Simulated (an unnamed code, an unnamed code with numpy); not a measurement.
# NaCl: photoexcited carriers and the lattice, part 3 of 3

Wanted: the softening of NaCl under strong photoexcitation. The cell was relaxed beforehand at this level; its volume lies 4.6 % under that of the starting entry.

unnamed code; DFT PBEsol, scalar-relativistic, plane waves, PAW.

So far, lowest on path (cm⁻¹): step 4 (phonons, excited electrons 0 e/cell) -73.4; step 6 (excited electrons 0.04 e/cell) -53.7. The relaxed cell has a = 3.447 Å (conventional setting).

### 9. Self-consistent run, excited carriers

input.yaml

```yaml
crystal:
  lattice:
    - [3.4471501985, 0.0, 0.0]
    - [0.0, 3.4471501985, 0.0]
    - [0.0, 0.0, 3.4471501985]
  atoms:
    - { symbol: Na, position: [0.0, 0.0, 0.0] }
    - { symbol: Cl, position: [0.5, 0.5, 0.5] }
kpoints:
  mp_grid: { grid: [10, 10, 10] }
hamiltonian:
  xc: pbesol
scf:
  occupations: { method: fermi_dirac, width: 0.05, conduction_electrons: 0.3 }
  n_extra_bands: 8
output:
  forces: true
  stress: true
  eigenvalues: true
  populations: true
```

The run is started by

```
> dft run input.yaml --threads 4 --pin off --max-ram 8192MiB --backend cpu --events-out ev --progress --plain --runs-dir out
```

Numbers of over 12 decimals in the logs are rounded to 6 here.

The log of the run:

```text
[...]
Crystal: 2 atoms, lattice volume = 40.962 Å³
Basis set: ecut = 420 eV, 799 PW (Γ), exchange–correlation on 48×48×48 points (8 copies of the dense FFT grid, shifted against one another)
Bands: 17, of which v1, the nominal top of the filled ones, is band 8 counted from 1 (7 counted from 0)
Symmetry: 48 space group operations
[...]
k-points: 56 of 1000
[...]
k-point 2: bands = [... 4 lower, -11.2555, 0.5834, 1.7453, 1.7453, 7.5014, 11.2070, 11.5633, 15.9481, ... 5 higher]
  k-point 55: bands = [... 4 lower, -10.4090, 0.2287, 0.2287, 0.2287, 9.4844, 9.4844, 9.4844, 14.8182, ... 5 higher]
--- Löwdin populations: 2 sites ---
  site symbol       q [e]
     0     Na      8.5035
     1     Cl      7.4404
  spilling = 0.003505 (of n_electrons = 16.000000)
[key lines of the parts left out:]
SCF converged after 7 iterations
Free energy (F): -2538.309843 eV
Fermi energy:    5.184159 (holes 1.941033, electrons 8.427284) eV
P = ⅓ Tr σ = 3.5427 GPa (35.427 kbar)
```

The job ended after 0.66 s (4 threads of Arm Neoverse V2, shared host; peak memory 0.28 GiB; 2.1 s of CPU time).

### 10. Phonons, excited electrons 0.3 e/cell

input.yaml, the sections that differ from step 9:

```yaml
output:
  eigenvalues: true
phonons:
  method: fd
  supercell: [2, 2, 2]
  temperatures: { t_max: 1000, t_step: 50 }
  qpath:
    path:
      - [[0.0, 0.0, 0.0], [0.0, 0.5, 0.0], [0.5, 0.5, 0.0], [0.0, 0.0, 0.0], [0.5, 0.5, 0.5], [0.0, 0.5, 0.0]]
      - [[0.5, 0.5, 0.5], [0.5, 0.5, 0.0]]
    npoints: 10
# crystal, kpoints, hamiltonian, scf: as in step 9
```

The log of the run:

```text
[...]
Crystal: 2 atoms, lattice volume = 40.962 Å³
Basis set: ecut = 420 eV, 799 PW (Γ), exchange–correlation on 48×48×48 points (8 copies of the dense FFT grid, shifted against one another)
Bands: 17, of which v1, the nominal top of the filled ones, is band 8 counted from 1 (7 counted from 0)
Symmetry: 48 space group operations
k-points: 56 of 1000
[...]
k-point 9: bands = [... 4 lower, -46.5807, -46.5807, -46.5807, -46.5801, -18.6858, -18.6858, -18.6858, -18.6844, ... 124 higher]
[...]
ASR residual: 2.865e-4 → 0.000e0 eV/Å²; symmetrization residual: 3.208e-5 eV/Å²
  largest component of a force at the reference: 6.7e-29 eV/Å
  ASR residual per site (eV/Å²): 2.87e-4 7.55e-5
  Γ frequencies (cm⁻¹): 0.00 0.00 0.00 111.88 111.88 111.88
[...]
[key lines of the parts left out:]
SCF converged after 2 iterations
Free energy (F): -20306.478743 eV
Fermi energy:    5.184083 (holes 1.940915, electrons 8.427250) eV
```

It took 37 s on 4 threads; peak memory 1.5 GiB; 2.2 min of CPU time.

No LO-TO term. The phonon branches at the labelled points (cm⁻¹):

| point | branch 1 | branch 2 | branch 3 | branch 4 | branch 5 | branch 6 |
| --- | --- | --- | --- | --- | --- | --- |
| Γ | 0 | 0 | 0 | 112 | 112 | 112 |
| halfway | 41 | 46 | 46 | 104 | 104 | 130 |
| X | 33 | 69 | 69 | 92 | 92 | 153 |
| halfway | 69 | 75 | 100 | 103 | 127 | 158 |
| M | 69 | 106 | 106 | 113 | 162 | 162 |
| halfway | 60 | 62 | 85 | 103 | 122 | 135 |
| Γ | 0 | 0 | 0 | 112 | 112 | 112 |
| halfway | 88 | 88 | 98 | 123 | 130 | 130 |
| R | 142 | 142 | 142 | 144 | 144 | 144 |
| halfway | 93 | 111 | 116 | 118 | 131 | 156 |
| X | 33 | 69 | 69 | 92 | 92 | 153 |
| jump to R | 142 | 142 | 142 | 144 | 144 | 144 |
| halfway | 113 | 121 | 121 | 128 | 156 | 156 |
| M | 69 | 106 | 106 | 113 | 162 | 162 |

The phonon branches as a text plot (rows in cm⁻¹):

```
    159 |          *******                          ***      ****
    152 |      ****  *   **                      ***   *** **
    145 |     *           ***              ********       *
    139 |    *      *                    *** ***** *      **
    132 |   *              ***          *   **   ** *      **
    125 |                    **        **   *     **        **
    118 |  *                   **    **    *      ****       ***
    112 |***       * *****    *******  *            **       ****
    105 |   *       ************    ***  **        * **         *
     98 |    **   **  *  **             *             **
     91 |      ***   *    ***          *            * ****    *
     85 |           *        *          *
     78 |                  **                        * **      *
     71 |      ************   *      ***                **      *
     64 |          *       ***                        *
     57 |     *              * *
     51 |    *    *           *     ***
     44 |   *                                          *
     37 |    *** *             **                       *
     30 |  *    *               *   *                    *
     24 | *                     ** *
     17 | *                      * *
     10 |*                       *
      3 |                         *
         Γ      X      M          Γ            R        X|R     M
```

The highest branch reaches 162 cm⁻¹ on this path, at M. No branch goes imaginary on this path.

### 11. The series

This step: DFT PBEsol, scalar-relativistic, plane waves, PAW (unnamed code with numpy post-processing).

At the cell of the ground state; adiabatic phonons, no LO-TO term. Series, by row:

| x electrons a cell held in the conduction bands (e/cell) | carriers (cm^-3) | pressure change (GPa) | gap between the band sets (eV) | Fermi level - valence top (eV) | largest force component (eV/Å) | highest Γ mode (cm⁻¹) | lowest optical Γ mode (cm⁻¹) | lowest mode off Γ (cm⁻¹) |
| --- | --- | --- | --- | --- | --- | --- | --- | --- |
| 0 | 0 | -0.007 | 3.995 | - | 0 | 97.9 | 97.9 | -73.4 |
| 0.04 | 9.77e20 | 0.609 | 4.037 | - | 0 | 101.3 | 101.3 | -53.7 |
| 0.12 | 2.93e21 | 1.899 | 4.122 | - | 0 | 105.9 | 105.9 | 39.3 |
| 0.3 | 7.32e21 | 3.543 | 4.356 | - | 0 | 111.9 | 111.9 | 33.3 |

Frequency against x electrons a cell held in the conduction bands:

| x electrons a cell held in the conduction bands (e/cell) | highest Γ mode (cm⁻¹) | lowest optical Γ mode (cm⁻¹) | lowest mode off Γ (cm⁻¹) |
| --- | --- | --- | --- |
| 0.000 | 97.9 | 97.9 | -73.4 |
| 0.040 | 101 | 101 | -53.7 |
| 0.120 | 106 | 106 | 39.3 |
| 0.300 | 112 | 112 | 33.3 |

### 12. Results

- x electrons a cell held in the conduction bands (e/cell), first and last: 0 and 0.3
- carriers (cm^-3), first and last: 0 and 7.32e21
- pressure change (GPa), first and last: -0.007 and 3.543
- gap between the band sets (eV), first and last: 3.995 and 4.356
- highest Γ mode (cm⁻¹), first and last: 97.9 and 111.9
- lowest optical Γ mode (cm⁻¹), first and last: 97.9 and 111.9
- lowest mode off Γ (cm⁻¹), first and last: -73.4 and 33.3

With 0.3 excited electrons a cell the highest zone-centre frequency rises by 14.3 %. The highest zone-centre frequency goes from 98 to 112 cm⁻¹ at the last point. At the last point the carriers raise the mean pressure on the clamped cell by 3.5 GPa. Frequencies are ranked by size, not followed by pattern, so where modes cross a single mode can soften far more than these figures show. The ions stay at their ground-state places. The gap column is the Kohn–Sham value and leaves out the change in screened exchange among the carriers. Electrons and holes keep separate Fermi levels, as after a light pulse and before recombination.

[Launcher and loader lines and one remark on files are left out of these logs.]

[Logs are printed without paths, hosts, clocks, repeated set-up lines and the standing remarks that a program may print on its own settings, such as how far it seeks lower states.]

[Hosts, paths, dates, database ids (printed as entryN), source tags and the programs' standing remarks are cut or masked in the printed files.]
